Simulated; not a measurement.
**Optical response of InP**

Wanted: where InP starts to absorb, how strongly, and its refractive index. The cell comes from an older database entry, whose edges can differ from later determinations, mostly by under a per cent.

Calculated with an electronic-structure code; DFT, PBE, plane-wave PAW, default files, scalar-relativistic, independent-particle optical response without local fields.

The database entry behind the starting cell differs from later determinations by our own check (0.1 to 0.3 % short, probably kX units), so it need not match the best structure at ambient conditions.

**1. Set-up**

The structure is cubic, space group F-43m (No. 216). Conventional cell: a = 5.861 Å, b = 5.861 Å, c = 5.861 Å, α = 90.00°, β = 90.00°, γ = 90.00°. In has 4 P at 2.54 Å nearest. P has 4 In at 2.54 Å nearest. Farther neighbours are not listed.

**2. Ground state and bands**

First the ground state: is it a metal or has it a gap?

This step: DFT, PBE, plane-wave PAW, default files, scalar-relativistic, ground state.

Input file input.yaml:

```yaml
crystal:
  lattice:
    - [0.0, 2.9305, 2.9305]
    - [2.9305, 0.0, 2.9305]
    - [2.9305, 2.9305, 0.0]
  atoms:
    - { symbol: In, position: [0.0, 0.0, 0.0] }
    - { symbol: P, position: [0.75, 0.75, 0.75] }
kpoints:
  mp_grid: { grid: [7, 7, 7] }
  band_path:
    path:
      - [[0.0, 0.0, 0.0], [0.5, 0.0, 0.5], [0.5, 0.25, 0.75], [0.375, 0.375, 0.75], [0.0, 0.0, 0.0], [0.5, 0.5, 0.5], [0.625, 0.25, 0.625], [0.5, 0.25, 0.75], [0.5, 0.5, 0.5], [0.375, 0.375, 0.75]]
      - [[0.625, 0.25, 0.625], [0.5, 0.0, 0.5]]
    npoints: 7
scf:
  occupations: { method: fermi_dirac, width: 0.05 }
  n_extra_bands: 6
hamiltonian:
  xc: pbe
  pseudopotentials: { kind: paw }
output:
  forces: true
  stress: true
  populations: true
  write_bands: true
  write_density: true
  write_potential: true
  elf: true
  volumetric_format: npy
```

Launch:

```
dft run input.yaml --threads 4 --pin off --max-ram 8192MiB --backend cpu --events-out ev --progress --plain --runs-dir out
```

Numbers of over 12 decimals in the logs are rounded to 6 here.

Output:

```text
scf.n_extra_bands = 6 over 9 filled bands (N_el = 18.0): the run solves 15 bands
Engine: dft, aarch64-unknown-linux-gnu
Pseudopotentials: kind: paw
Pseudopotential: In, paw, valence charge 13, recommended cutoff 420 eV (normal), In.paw
Pseudopotential: P, paw, valence charge 5, recommended cutoff 420 eV (normal), P.paw
Functional definition: PBE
  parameter kappa = 0.804
  parameter beta = 0.066725
  exchange = pbe_x(kappa = kappa, mu = beta*pi^2/3)
  correlation = pbe_c(beta = beta)
Crystal: 2 atoms, lattice volume = 50.333 Å³
Basis set: ecut = 420 eV, 941 PW (Γ), exchange–correlation on 60×60×60 points (8 copies of the dense FFT grid, shifted against one another)
Bands: 15, of which v1, the nominal top of the filled ones, is band 9 counted from 1 (8 counted from 0)
Symmetry: 24 space group operations
Space group: F-43m (ITA 216), of the structure as read, at distance tolerance 3.7e-5 Å
k-points: 20 of 343 (time reversal used)
Non-local potential: In, projectors of the file, l = 0: 2, l = 1: 2, l = 2: 2, l = 3: 2
Non-local potential: P, projectors of the file, l = 0: 2, l = 1: 2, l = 2: 2
PAW form: soft (Blöchl's): semilocal exchange-correlation on the pseudo side does not see the compensation charge
PAW one-centre angular grid: In, 590 points (default); XC on 64 Gauss nodes
PAW one-centre angular grid: P, 110 points (default); XC on 64 Gauss nodes
Initial density: superposition of atomic densities (neutral atoms: chi_scale 0, normalization atom), corrected by the library's trained network
Initial wavefunctions: pseudopotential atomic-orbital guess
Functional: x = pbe(κ = 0.804, μ = 0.219515), c = pbe(β = 0.066725)
SCF iter   1: F=—  HF=-6353.980146 eV  |F-HF|=—  |Δ(HF+E_count)|=         —  Δρ=2.08e-3  dr2=4.21e-3  ethr=1.77e-3  ⟨swp⟩=6.4  Hψ=1922  notcnv=0
preconditioner: auto → none  [insulator: Δε(μ)=0.702 eV  Ē_g=16.274 eV  σ=0.050 eV  W_gap=1.00  n_scr=14 (ndim 8)  ℏωp=22.2 eV  f_vac=0.021  D(μ)=0.00/eV (n_scr^D=0)  ε∞_Penn≈2.9]
SCF iter   2: F=—  HF=-6353.978462 eV  |F-HF|=—  |Δ(HF+E_count)|=   1.68e-3  Δρ=1.52e-3  dr2=1.14e-3  ethr=2.34e-5  ⟨swp⟩=2.0  Hψ=709  notcnv=0  defer=24
SCF iter   3: F=—  HF=-6353.978082 eV  |F-HF|=—  |Δ(HF+E_count)|=   3.80e-4  Δρ=5.06e-4  dr2=1.18e-4  ethr=6.35e-6  ⟨swp⟩=2.2  Hψ=443  notcnv=0  defer=24
SCF iter   4: F=—  HF=-6353.978118 eV  |F-HF|=—  |Δ(HF+E_count)|=   3.65e-5  Δρ=2.49e-4  dr2=2.32e-5  ethr=6.55e-7  ⟨swp⟩=2.0  Hψ=453  notcnv=0  defer=24
SCF iter   5: F=—  HF=-6353.978113 eV  |F-HF|=—  |Δ(HF+E_count)|=   5.03e-6  Δρ=4.99e-5  dr2=1.54e-6  ethr=1.29e-7  ⟨swp⟩=2.0  Hψ=441  notcnv=0  defer=24
SCF iter   6: F=—  HF=-6353.978114 eV  |F-HF|=—  |Δ(HF+E_count)|=   3.52e-7  Δρ=2.22e-5  dr2=1.88e-7  ethr=8.57e-9  ⟨swp⟩=3.0  Hψ=497  notcnv=0  defer=24
SCF iter   7: F=-6353.978114 eV  HF=-6353.978114 eV  |F-HF|=1.43e-10  |Δ(HF+E_count)|=   5.63e-8  Δρ=1.22e-6  dr2=4.97e-10  ethr=5.56e-10  ⟨swp⟩=13.6  Hψ=2174  notcnv=0
SCF 1 converged in 7 iterations: F = -6353.978114 eV  dr2 = 4.97e-10
  greatest PAW one-centre occupation: 0.981 electrons in one spin orbital (limit 2), on the In atom at site 0 (counted from 0), in its partial waves of l = 2
NSCF: frozen V_eff on 72 k-points
SCF converged after 7 iterations
Free energy (F): -6353.978114 eV
Harris-Foulkes:  -6353.978114 eV  (|F-HF|=1.43e-10)
Internal energy: -6353.978107 eV  (E = F + TS)
E sigma→0 (E₀):  -6353.978110 eV
Entropy (-TS):   -0.000007 eV (-0.003 meV/atom)
Fermi energy:    7.384358 eV
--- Per-component energies (eV) ---
  E_band       = -52.076903
  E_kinetic    = 313.800539
  E_local      = -1398.269034  (includes V_loc(G=0)·N_el)
  E_nonlocal   = 401.497468
  E_hartree    = 551.633920
  E_xc         = -276.703109
  E_vxc        = -160.009186  (∫ρ·V_xc dr)
  E_paw        = -4725.229633  (= ΣΔE_a)
  E_vpaw       = -312.363996  (= ΣTr[D̂ρ^β])
  E_aug_tail   = 0.000030  (compensation charges beyond the density's cutoff)
  E_ewald      = -1220.708286
  E_smearing   = -0.000007  (= −TS)
  E_closure    = -0.000000  (closes the sum)
  Σ components = -6353.978114   (vs F -6353.978114, Δ=0.00e0)
--- Forces (eV/Å), atoms counted from 1 ---
  atom   1  In    -0.00000000     0.00000000     0.00000000
  atom   2  P      0.00000000    -0.00000000    -0.00000000
  max |Σ_I F_I| component: 1.85e-17 eV/Å
--- Stress (GPa, compression-positive) ---
        3.332923      -0.000000      -0.000000
        0.000000       3.332923       0.000000
       -0.000000       0.000000       3.332923
  P = ⅓ Tr σ = 3.3329 GPa (33.329 kbar)
--- Band table (eV; the first three rows and the last of 20) ---
  k-point 0: bands = [... 5 lower, -4.5189, 6.9981, 6.9981, 6.9981, 7.7129, 11.0863, 11.0863, 11.0863, ... 2 higher]
  k-point 1: bands = [... 5 lower, -4.2869, 5.1858, 6.7632, 6.7632, 8.7348, 11.3313, 11.4321, 11.4321, ... 2 higher]
  k-point 2: bands = [... 5 lower, -3.6567, 3.0537, 6.3400, 6.3400, 8.7392, 11.8418, 11.8418, 12.7336, ... 2 higher]
  k-point 19: bands = [... 5 lower, -2.1352, 1.4362, 3.7492, 4.6444, 10.4256, 11.6957, 12.8855, 13.7816, ... 2 higher]
--- Löwdin populations: 2 sites ---
  site symbol       q [e]
     0     In     12.6943
     1      P      5.2618
  spilling = 0.002442 (of n_electrons = 18.000000)
```

The job ended after 1.6 s (4 threads of Arm Neoverse V2, shared host; peak memory 0.32 GiB; 4.4 s of CPU time).

The column dr2 measures how far the density is from self-consistency, as an energy; F and HF (Harris–Foulkes) agree once it is small.

Numbers from this step:

| Item | Value |
| --- | --- |
| free energy | -6353.9781 eV |
| Fermi energy | 7.384 eV |
| gap by band count | 0.7148 eV |
| electrons | 18 |
| symmetry operations | 24 |
| pressure | 3.333 GPa |
| volume | 50.33 Å³ |
| gap on the path | 0.7148 eV |
| least direct gap on the path | 0.7148 eV |

There is a gap, 0.71 eV on the path, so no carriers' term is needed. The cell is left with a pressure of 3.3 GPa, as it stands unrelaxed at this level.

Electronic bands along the path, in eV, zero at the Fermi level; v1 is the highest filled band, c1 the lowest empty one:

```csv
point,v4,v3,v2,v1,c1,c2,c3,c4
Γ,-11.90,-0.39,-0.39,-0.39,0.33,3.70,3.70,3.70
0.43 of the way,-11.23,-3.21,-1.55,-1.55,2.33,2.67,5.50,5.50
X,-9.53,-6.13,-2.71,-2.71,1.38,1.88,8.82,9.20
0.57 of the way,-9.48,-6.05,-3.11,-3.09,2.55,2.94,6.89,7.07
W,-9.45,-5.98,-3.34,-3.30,3.90,3.99,5.18,5.82
0.43 of the way,-9.49,-5.98,-3.56,-2.85,2.94,4.04,5.83,6.39
K,-9.54,-5.99,-3.69,-2.33,1.98,4.00,7.12,7.15
0.43 of the way,-10.66,-4.64,-2.77,-1.14,2.58,4.63,4.74,4.86
Γ,-11.90,-0.39,-0.39,-0.39,0.33,3.70,3.70,3.70
0.43 of the way,-11.40,-3.29,-0.84,-0.84,1.45,4.31,4.31,4.54
L,-10.18,-6.12,-1.36,-1.36,1.12,4.42,4.42,6.72
0.43 of the way,-9.99,-5.99,-2.62,-1.67,2.19,4.04,5.15,6.70
U,-9.54,-5.99,-3.69,-2.33,1.98,4.00,7.12,7.15
0.43 of the way,-9.51,-5.99,-3.62,-2.66,2.56,4.03,6.18,6.67
W,-9.45,-5.98,-3.34,-3.30,3.90,3.99,5.18,5.82
0.57 of the way,-9.94,-5.96,-2.82,-1.85,2.53,3.83,5.36,6.76
L,-10.18,-6.12,-1.36,-1.36,1.12,4.42,4.42,6.72
0.57 of the way,-9.87,-5.93,-3.12,-1.86,2.32,4.25,5.64,6.45
K,-9.54,-5.99,-3.69,-2.33,1.98,4.00,7.12,7.15
jump to U,-9.54,-5.99,-3.69,-2.33,1.98,4.00,7.12,7.15
0.57 of the way,-9.51,-6.11,-3.04,-2.63,1.61,2.32,8.15,8.48
X,-9.53,-6.13,-2.71,-2.71,1.38,1.88,8.82,9.20
```

The electronic bands as a text plot (rows in eV, shown from -8.4 to 6.3 only):

```
    6.0 |            +++  +            +     +  ++++        +
    5.4 |   +        ++    +          +     +    ++ ++    ++
    4.8 |  +              ++++++     +    ++       +  ++ +
    4.2 | +           ++++    ++++  +++++++++++++++++ ++++++++
    3.6 |++          ++        +++++             + +++        +
    3.0 |  ++++     +  +
    2.3 |   +  +   ++   + +++++             +++ +    +    ++++ +
    1.7 |  + ++++++      +     +     +     +   +      +       +++
    1.1 | +     ++              ++ ++ +++++            +++      +
    0.5 |+                        +
   -0.1 |*                        *
   -0.7 | **                  **** ***
   -1.3 | * *              *** *** *  ******          ****
   -1.9 |  * **           *   *     *      ****      **   ****
   -2.6 |      ****    ***  ** *            *  **   **    *   ***
   -3.2 |   *      ****    *         *           ***       *   *
   -3.8 |              ****   *              ***** **       ***
   -4.4 |    **             **        *
   -5.0 |      *                       *
   -5.6 |       *         **            *    *      *      **
   -6.2 |        *********               **** ****** ******  ****
   -6.9 |
   -7.5 |
   -8.1 |
         Γ       X    W  K        Γ      L     U  W     L   K|U X
```

Valence density in the ac plane of a cell with a along [110], b along [-110] and c along [001] of the cube at fractional y = 0.000, with atoms of In and P within 0.2 Å of it. It is the smooth field of the valence electrons, not physical close to the nuclei.

Ten steps, logarithmic in the rise over the least value, from '0' (0 e/Å³) to '9' (11 e/Å³), each cell a mean:
```
98521011258986311011369
75310000135764210001246
33100000013332100000123
11000000001111000000011
00000000000000000000000
00000000000000000000000
00000000000000000000000
00001111000000001110000
00012222100000012221000
00123333210000123332100
00133333310001233333210
11233113321111343134311
22234224322222343234322
54334444334543344444334
86433333347875333333357
98522222358997322222479
```

ELF in the ac plane of a cell with a along [110], b along [-110] and c along [001] of the cube at fractional y = 0.000, with atoms of In and P within 0.2 Å of it. It is the smooth field of the valence electrons, not physical close to the nuclei.

Ten even steps from '0' (0.00) to '9' (0.86), each cell a mean:
```
01222332221002223332220
12221001222122211012222
22210000122222210001222
22100000012222100000122
11000000001110000000011
00000000000000000000000
00001110000000001110000
00013443100000124442000
00146886410001357875300
01478888641002578887520
02687447862014785358741
24795005973225882028852
23797118973225994049842
22489779842223699799632
01258998521012379997321
00235665320001246664210
```

**3. Spectrum**

The spectrum is a sum over vertical transitions between filled and empty bands at the fixed density, so many empty bands are needed.

This step: DFT, PBE, plane-wave PAW, default files, scalar-relativistic, independent-particle optical response without local fields.

input.yaml, the sections that differ from step 2:

```yaml
kpoints:
  mp_grid: { grid: [7, 7, 7] }
scf:
  occupations: { method: fixed }
output:
  optics:
    e_range: [0, 20]
    de: 0.05
    sigma: 0.1
    nscf_kmesh: { grid: [10, 10, 10] }
    bands: { spectra_wanted_up_to: 20 }
# crystal, hamiltonian: as in step 2
```

Output:

```text
[...]
Crystal: 2 atoms, lattice volume = 50.333 Å³
Basis set: ecut = 420 eV, 941 PW (Γ)
Bands: 13, of which v1, the nominal top of the filled ones, is band 9 counted from 1 (8 counted from 0)
[... 1 set-up line as in the run before ...]
[...]
k-points: 20 of 343 (time reversal used)
[...]
SCF iter   1: F=—  HF=-6353.980299 eV  |F-HF|=—  |Δ(HF+E_count)|=         —  Δρ=1.89e-3  dr2=3.77e-3  ethr=1.77e-3  ⟨swp⟩=5.1  Hψ=1380  notcnv=0  defer=35
[...]
SCF iter   8: F=-6353.978111 eV  HF=-6353.978111 eV  |F-HF|=4.55e-12  |Δ(HF+E_count)|=  4.51e-10  Δρ=1.68e-7  dr2=9.78e-12  ethr=1.00e-12  ⟨swp⟩=6.2  Hψ=1559  notcnv=0
SCF 1 converged in 8 iterations: F = -6353.978111 eV  dr2 = 9.78e-12
[...]
NSCF: frozen V_eff on 47 k-points
[...]
output.optics: what the bands over the 35 summed would add to eps1, eps2 and the energy-loss function is held between a lower and an upper bound (7 Lanczos steps). eps1, eps2 and their loss function (loss_summed_bands) are given on every row as the summed bands alone make them. Along an axis, on a row where the two bounds hold the loss function to about 1 % of the greater of itself and 0.5 % of |1/eps|, its cell (loss_completed) is given, with the completed eps1 and eps2 that it is formed of (a cell that is left empty reads nan in the table and null in the record). The two bounds hold it so along every axis on all 401 rows up to 20.000 eV. [rest of the remark cut]
SCF converged after 8 iterations
Free energy (F): -6353.978111 eV
[...]
Internal energy: -6353.978111 eV  (E = F + TS)
E sigma→0 (E₀):  -6353.978111 eV
Fermi energy:    6.998129 eV
[...]
--- Band table (eV; the first three rows and the last of 20) ---
  k-point 0: bands = [... 5 lower, -4.5189, 6.9981, 6.9981, 6.9981, 7.7129, 11.0863, 11.0863, 11.0863]
  k-point 1: bands = [... 5 lower, -4.2869, 5.1858, 6.7632, 6.7632, 8.7348, 11.3313, 11.4321, 11.4321]
  k-point 2: bands = [... 5 lower, -3.6567, 3.0537, 6.3400, 6.3400, 8.7392, 11.8418, 11.8418, 12.7336]
  k-point 19: bands = [... 5 lower, -2.1352, 1.4362, 3.7492, 4.6444, 10.4256, 11.6957, 12.8855, 13.7816]
```

Wall time 6.8 s (4 threads); peak memory 0.61 GiB.

This step gave:

- electronic dielectric constant ε∞, mean over x, y and z (by symmetry where fewer were run): 11.39
- absorption onset, first axis (α over 10⁴ cm⁻¹, or the direct gap if that lies higher): 0.8193 eV
- main peak of Im epsilon, first axis: 4.297 eV
- centre of weight of the strongest loss peak in the window: 14.12 eV
- photocurrent from vertical transitions in a film 500 nm thick on a perfect mirror (two passes), AM1.5G, no front reflection, all carriers collected: 54.08 mA/cm²
- least direct gap on the mesh: 0.7148 eV
- bands summed: 35
- spectra valid up to: 30.58 eV
- program's estimate of the k-sum error in Im epsilon: 0.23 %
- electrons in the f-sum: 12.80

The Im ε, any direction has structure finer than the step of the table below, so its rows give means over 0.5 eV, whole bins alone (the curve runs from 0 to 20 eV). Peaks (eV: height): 2.55: 12.6, 4.30: 32.4, 5.60: 12.7.

Table of Im ε, any direction by photon energy; means over each step:

```csv
photon energy (eV),"Im ε, any direction"
0.5,0.0683
1.0,1.26
1.5,2.01
2.0,3.30
2.5,10.1
3.0,10.0
3.5,8.61
4.0,17.9
4.5,21.3
5.0,11.0
5.5,10.5
6.0,8.17
6.5,5.27
7.0,3.76
7.5,2.98
8.0,2.39
8.5,2.06
9.0,1.44
9.5,1.36
10.0,1.13
10.5,0.823
11.0,0.621
11.5,0.559
12.0,0.467
12.5,0.450
13.0,0.406
13.5,0.270
14.0,0.217
14.5,0.215
15.0,0.175
15.5,0.166
16.0,0.235
16.5,0.298
17.0,0.321
17.5,0.250
18.0,0.222
18.5,0.388
19.0,0.356
19.5,0.397
```

Re ε, any direction against photon energy:

```csv
photon energy (eV),"Re ε, any direction"
0,11.4
1,12.6
2,14.9
3,9.55
4,17.8
5,-4.54
6,-5.63
7,-3.98
8,-2.57
9,-2.01
10,-1.51
11,-0.927
12,-0.498
13,-0.299
14,0.00765
15,0.233
16,0.499
17,0.454
18,0.650
19,0.621
20,0.510
```

The reflectivity at normal incidence, any direction has structure finer than the step of the table below, so its rows give means over 1 eV, whole bins alone (the curve runs from 0 to 20 eV). Peaks (eV: height): 4.4: 62.7, 6.5: 58.9, 8.9: 59.0.

Reflectivity at normal incidence, any direction against photon energy; means over each step:

photon energy (eV), reflectivity at normal incidence, any direction (%) and a bar:
```
        1       31.5 ################
        2       36.1 ##################
        3       37.6 ###################
        4       48.0 #########################
        5       52.1 ###########################
        6       56.3 #############################
        7       57.7 ##############################
        8       54.6 ############################
        9       55.2 #############################
       10       53.7 ############################
       11       54.5 ############################
       12       47.1 ########################
       13       40.5 #####################
       14       29.4 ###############
       15       11.9 #####
       16        3.9 #
       17        3.7 #
       18        1.9 
       19        2.5
```

The loss function −Im 1/ε at q → 0, any direction by energy loss; read off at these points:

```csv
energy loss (eV),"loss function −Im 1/ε at q → 0, any direction"
0.5,0
1.0,0.00827
1.5,0.0115
2.0,0.0136
2.5,0.0289
3.0,0.0523
3.5,0.0457
4.0,0.0280
4.5,0.0472
5.0,0.0793
5.5,0.0949
6.0,0.0835
6.5,0.101
7.0,0.125
7.5,0.156
8.0,0.192
8.5,0.193
9.0,0.231
9.5,0.301
10.0,0.320
10.5,0.366
11.0,0.493
11.5,0.643
12.0,1.00
12.5,1.36
13.0,1.57
13.5,2.68
14.0,4.71
14.5,3.49
15.0,2.06
15.5,0.969
16.0,0.778
16.5,0.782
17.0,1.03
17.5,0.796
18.0,0.451
18.5,0.648
19.0,0.678
19.5,0.805
20.0,0.847
```

The refractive index n and extinction k by photon energy:

```csv
photon energy (eV),n,k
0,3.38,0
1,3.55,0.187
2,3.88,0.404
3,3.42,1.46
4,4.64,1.93
5,1.88,2.84
6,1.45,2.78
7,0.859,2.17
8,0.645,1.73
9,0.455,1.49
10,0.438,1.30
11,0.299,1.01
12,0.301,0.767
13,0.334,0.641
14,0.332,0.320
15,0.511,0.170
16,0.725,0.164
17,0.710,0.223
18,0.817,0.129
19,0.815,0.209
20,0.741,0.198
```

At chosen wavelengths:

```csv
wavelength (nm),n,k,R (%),1/α
1550,3.57,0.109,31.6,1.1 µm
800,3.64,0.282,32.6,225 nm
532,4.30,0.744,39.9,57 nm
450,3.64,1.567,39.3,23 nm
405,3.39,1.424,36.3,23 nm
248,1.88,2.843,54.1,6.9 nm
193,1.10,2.509,58.8,6.1 nm
```

Rows near the edge hang on the gap, which this functional as a rule makes too small, and phonon-assisted absorption is left out.

A polished face would reflect 38 % of daylight and look grey (CIE x = 0.301, y = 0.329 under D65).

The f-sum over the summed bands holds 12.8 of the cell's 18 electrons outside the frozen cores, 10 of which lie in bands more than 12 eV below the Fermi level, whose transitions come at higher energies. Up to 20 eV the strength has a mean oscillator energy of 4.6 eV, close to the main peak.

**4. What came out**

```yaml
gap_on_the_path: 0.715 eV
least_direct_gap_on_the_path: 0.715 eV
electronic_dielectric_constant_eps_infinity_mean_over_x_y_and_z_by_symmetry_where_fewer_were_run_independent_particles: 11.4
absorption_onset_first_axis_alpha_over_1e4_cm_minus1_or_the_direct_gap_if_that_lies_higher: 0.819 eV
main_peak_of_im_epsilon_first_axis: 4.30 eV
centre_of_weight_of_the_strongest_loss_peak_in_the_window_first_axis: 14.1 eV
photocurrent_from_vertical_transitions_in_a_film_500_nm_thick_on_a_perfect_mirror_two_passes_am1p5g_no_front_reflection_all_carriers_collected: 54.1 mA/cm²
```

At this level (PBE, independent particles) InP has ε∞ = 11.4 and n = 3.57 at 1550 nm; absorption sets in near 0.8 eV, and Im ε peaks at 4.3 eV. The gap on the path is direct, 0.71 eV. The absorption coefficient passes 10⁴ cm⁻¹ at 0.82 eV, in the infrared, so it absorbs across the visible. The strongest loss structure up to 20 eV has its centre of weight at 14.1 eV; a free-electron gas of the 12.8 electrons in the f-sum would put its plasmon at 18.7 eV. Distinct maxima of Im ε, read by a parabola through the highest points, lie at 2.57 eV (13), 4.30 eV (32) and 5.62 eV (13). The f-sum over the summed bands holds 12.8 of the cell's 18 electrons outside the frozen cores, 10 of which lie in bands more than 12 eV below the Fermi level, whose transitions come at higher energies. Up to 20 eV the strength has a mean oscillator energy of 4.6 eV, close to the main peak. A polished face would reflect 38 % of daylight and look grey (CIE x = 0.301, y = 0.329 under D65). Excitons and phonon-assisted transitions are missing, and so are local fields; PBE gaps are as a rule too small, which pulls the onset down and ε∞ up. In the base run ε includes the program's bounded estimate of what the bands above those summed add. Spin-orbit coupling is left out although heavy atoms are present.

[Logs are printed without paths, hosts, clocks, repeated set-up lines and the standing remarks that a program may print on its own settings, such as how far it seeks lower states.]

[Hosts, paths, dates, database ids (printed as entryN), source tags and the programs' standing remarks are cut or masked in the printed files.]
